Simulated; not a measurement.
# Si2N2O (Sinoite): the dielectric response by several routes, part 2 of 2

How strongly does Si2N2O (Sinoite) screen? Routes: perturbation theory, a sum over states and the RPA step of G0W0.

Linear response on LDA, plane waves, PAW. Known limits of the many-body steps: not at the basis limit.

So far. Step 2 (Response to a homogeneous field): One over ε∞ averages 0.30, somewhat over the quarter of exact exchange in PBE0. Step 3 (Independent-particle spectrum): The sum gives ε∞ = 3.36, 3.61 and 3.72 without local fields.

### Step 3. Independent-particle spectrum (continued)

Level of this step: independent-particle optics on LDA, plane waves, PAW; PAW set soft_1.

The loss function has structure finer than the step of the table below, so its rows give means over 0.5 eV, whole bins alone (the curve runs from 0 to 25 eV). Peaks (eV: height): xx 24.10: 2.44; yy 24.10: 2.15; zz 24.10: 2.40.

Independent particles, no local fields, Gaussian width 0.2 eV. The loss function by photon energy; means over each step:

| photon energy (eV) | xx | yy | zz |
| --- | --- | --- | --- |
| 4.5 | 0 | 0 | 1.2e-5 |
| 5.0 | 1.1e-4 | 2.1e-5 | 6.3e-4 |
| 5.5 | 6.9e-4 | 2.8e-4 | 0.00137 |
| 6.0 | 0.00737 | 0.00440 | 0.00309 |
| 6.5 | 0.0222 | 0.0229 | 0.0164 |
| 7.0 | 0.0446 | 0.0528 | 0.0449 |
| 7.5 | 0.0663 | 0.0951 | 0.100 |
| 8.0 | 0.0900 | 0.0975 | 0.121 |
| 8.5 | 0.110 | 0.100 | 0.101 |
| 9.0 | 0.133 | 0.120 | 0.119 |
| 9.5 | 0.165 | 0.144 | 0.133 |
| 10.0 | 0.175 | 0.154 | 0.169 |
| 10.5 | 0.171 | 0.145 | 0.190 |
| 11.0 | 0.193 | 0.164 | 0.194 |
| 11.5 | 0.193 | 0.206 | 0.223 |
| 12.0 | 0.173 | 0.227 | 0.277 |
| 12.5 | 0.200 | 0.271 | 0.285 |
| 13.0 | 0.214 | 0.318 | 0.326 |
| 13.5 | 0.268 | 0.356 | 0.390 |
| 14.0 | 0.269 | 0.417 | 0.407 |
| 14.5 | 0.248 | 0.455 | 0.408 |
| 15.0 | 0.262 | 0.468 | 0.398 |
| 15.5 | 0.312 | 0.461 | 0.461 |
| 16.0 | 0.383 | 0.510 | 0.554 |
| 16.5 | 0.454 | 0.560 | 0.597 |
| 17.0 | 0.582 | 0.601 | 0.599 |
| 17.5 | 0.612 | 0.675 | 0.630 |
| 18.0 | 0.554 | 0.715 | 0.652 |
| 18.5 | 0.581 | 0.853 | 0.775 |
| 19.0 | 0.755 | 1.04 | 0.899 |
| 19.5 | 0.864 | 1.19 | 1.04 |
| 20.0 | 0.888 | 1.14 | 1.31 |
| 20.5 | 0.985 | 1.04 | 1.28 |
| 21.0 | 1.19 | 1.12 | 1.44 |
| 21.5 | 1.55 | 1.38 | 1.74 |
| 22.0 | 1.72 | 1.67 | 1.79 |
| 22.5 | 2.10 | 1.87 | 1.92 |
| 23.0 | 2.28 | 1.94 | 1.94 |
| 23.5 | 2.27 | 1.94 | 1.89 |
| 24.0 | 2.34 | 2.10 | 2.27 |
| 24.5 | 2.08 | 2.09 | 2.16 |

### Step 4. RPA screening from the G0W0 run

G0W0 replaces the xc potential by the self-energy, built once from these orbitals. Only a window of levels is corrected, while the sums run over the empty bands that the input names. This step takes PAW set soft_1 files.

This step: G0W0 on LDA, plane waves, PAW; PAW set soft_1.

input.yaml

```yaml
crystal:
  lattice:
    - [4.4345, -2.7465, 0.0]
    - [4.4345, 2.7465, 0.0]
    - [0.0, 0.0, 4.849]
  atoms:
    - { symbol: Si, position: [0.0268637667, 0.3273850703, 0.2756089553] }
    - { symbol: Si, position: [0.9731362333, 0.6726149297, 0.7756089553] }
    - { symbol: Si, position: [0.6726149297, 0.9731362333, 0.2756089553] }
    - { symbol: Si, position: [0.3273850703, 0.0268637667, 0.7756089553] }
    - { symbol: "N", position: [0.0959594669, 0.3430010005, 0.6197741386] }
    - { symbol: "N", position: [0.9040405331, 0.6569989995, 0.1197741386] }
    - { symbol: "N", position: [0.6569989995, 0.9040405331, 0.6197741386] }
    - { symbol: "N", position: [0.3430010005, 0.0959594669, 0.1197741386] }
    - { symbol: O, position: [0.7922063002, 0.2077936998, 0.2252338121] }
    - { symbol: O, position: [0.2077936998, 0.7922063002, 0.7252338121] }
kpoints:
  mp_grid: { grid: [4, 4, 4] }
hamiltonian:
  xc: lda
  pseudopotentials: { kind: paw, paw: { folder: soft_1 }, xc_functional: pbe }
scf:
  occupations: { method: fixed }
gw:
  n_empty_bands: 647
  ecut_chi: 180.0
  qp_bands: [v3, c3]
  qp_kpoints: band_edges
  screening: { model: contour_deformation }
```

Launch:

```bash
dft run input.yaml --threads 3 --pin off --max-ram 92160MiB --backend cuda --events-out ev --progress --plain --runs-dir out --devices 1 --max-vram 13GiB
```

Numbers of over 12 decimals in the logs are rounded to 6 here.

The log of the run:

```text
GPUs: using 1 of 1 available (devices: 1).
[...]
GPU FFT provider: cuFFT
GPU libraries: cuBLAS 13.8.2, cuFFT 12.4.0, cuSOLVER 12.3.4
Crystal: 10 atoms, lattice volume = 118.115 Å³
Basis set: ecut = 420 eV, 2291 PW (Γ)
Bands: 34, of which v1, the nominal top of the filled ones, is band 24 counted from 1 (23 counted from 0)
Symmetry: 4 space group operations
[...]
k-points: 21 of 64 (time reversal used)
[...]
1    23      4.5920   -21.9408     3.1033   -17.6515  0.7915     3.3934     3.4060  root
[...]
20    24      4.5599   -21.3700     2.9894   -17.1972  0.7914     3.3640     3.3765  root
    20    25     11.2031    -8.2157    -4.4651   -14.0125  0.8325    12.5468    12.5347  root
    20    26     11.2031    -8.2157    -4.4651   -14.0125  0.8325    12.5468    12.5347  root
    20    27     12.1146    -7.5030    -4.6475   -13.5129  0.8309    13.4910    13.4770  root
[key lines of the parts left out:]
SCF converged after 9 iterations
Free energy (F): -5053.278206 eV
Fermi energy:    5.211648 eV
```

The job ended after 1.9 min (1 × NVIDIA H100 80GB HBM3 (shared by 6 runs) with 3 threads of AMD EPYC 7R13 (Zen 3), shared host; peak memory 3.1 GiB).

Numbers from this step:

| Property | Result |
| --- | --- |
| bands summed | 671 |
| RPA ε∞ on this mesh (eigenvalues) | 3.034, 3.277, 3.412 |
| plane waves in the screening matrix | 645 |
| G0W0 gap on the mesh | 7.050 eV |
| k of the valence top | 0, 0, 0 |
| k of the conduction bottom | 0, 0, 0 |
| starting gap on the mesh | 4.942 eV |
| least direct G0W0 gap on the computed points | 7.050 eV |

The gap on the mesh goes from 4.94 eV to 7.05 eV, a correction of +2.11 eV. Between the two edge states, bare exchange in place of the xc potential would open the gap by 9.06 eV, and correlation takes back 6.95 eV.

Mean over the mesh in bins of 0.25 1/Å. Table of static inverse dielectric function, diagonal by length of q+G:

| length of q+G (Å⁻¹) | static inverse dielectric function, diagonal |
| --- | --- |
| 0.34 | 0.333 |
| 0.51 | 0.354 |
| 0.73 | 0.393 |
| 1.26 | 0.508 |
| 1.51 | 0.563 |
| 1.76 | 0.615 |
| 2.01 | 0.662 |
| 2.50 | 0.742 |
| 2.75 | 0.777 |
| 3.00 | 0.808 |
| 3.25 | 0.834 |
| 3.75 | 0.874 |
| 4.00 | 0.891 |
| 4.25 | 0.905 |
| 4.50 | 0.918 |
| 5.00 | 0.939 |
| 5.25 | 0.949 |
| 5.50 | 0.957 |
| 5.76 | 0.964 |
| 6.25 | 0.976 |
| 6.50 | 0.980 |
| 6.75 | 0.984 |

### Step 5. The values together

Times are wall times on 1 × NVIDIA H100 80GB HBM3 (shared by 6 runs) with 3 threads of AMD EPYC 7R13 (Zen 3), shared host, good to a factor of about two.

| method | mesh | ε∞, low | middle | high | mean | time |
| --- | --- | --- | --- | --- | --- | --- |
| perturbation theory (local fields and xc kernel) | 4×4×4 (response on 64 points) | 3.16 | 3.41 | 3.55 | 3.37 | 31 s |
| sum over states (no local fields) | 6×6×6 | 3.36 | 3.61 | 3.72 | 3.56 | 49 s |
| RPA with local fields, on the GW mesh | 4×4×4 | 3.03 | 3.28 | 3.41 | 3.24 | 1.9 min |

### Step 6. Results

```yaml
perturbation_theory_local_fields_and_xc_kernel: 3.16, 3.41, 3.55
sum_over_states_no_local_fields: 3.36, 3.61, 3.72
rpa_with_local_fields_on_the_gw_mesh: 3.03, 3.28, 3.41
```

Mean Born effective charge: Si1 3.34, N5 -2.34, O9 -1.99 e. The most distinct maxima of the ε₂ (xx) lie at 9.1, 12.2 and 14.6 eV, the highest at 12.2 eV. The loss function (xx) has its highest peak at 24.1 eV. The sum without local fields gives 3.56 in the mean against 3.37 by perturbation theory; local fields lower ε∞ and the xc kernel gives part of it back, though the sum also carries the error of its own mesh. The RPA values on the 4×4×4 mesh average 0.96 times those of perturbation theory (means 3.24 and 3.37). Without the xc kernel RPA should lie a little lower, as the mean does. LDA usually puts the gap too low, which tends to raise ε∞. Ions are clamped, so the lattice part of the static constant is not in these numbers.

[Paths, hosts, dates, memory and timing lines, banners, echoed tables and standing remarks are left out of the program output.]

[Logs are printed without paths, hosts, clocks, repeated set-up lines and the standing remarks that a program may print on its own settings, such as how far it seeks lower states.]

[Runs of the session that timed out or met a known fault of the program may be left out.]

[Cells called generated may have been cut or substituted from an entry of the Crystallography Open Database or the Materials Project.]

[Hosts, paths, dates, database ids (printed as entryN), source tags and the programs' standing remarks are cut or masked in the printed files.]
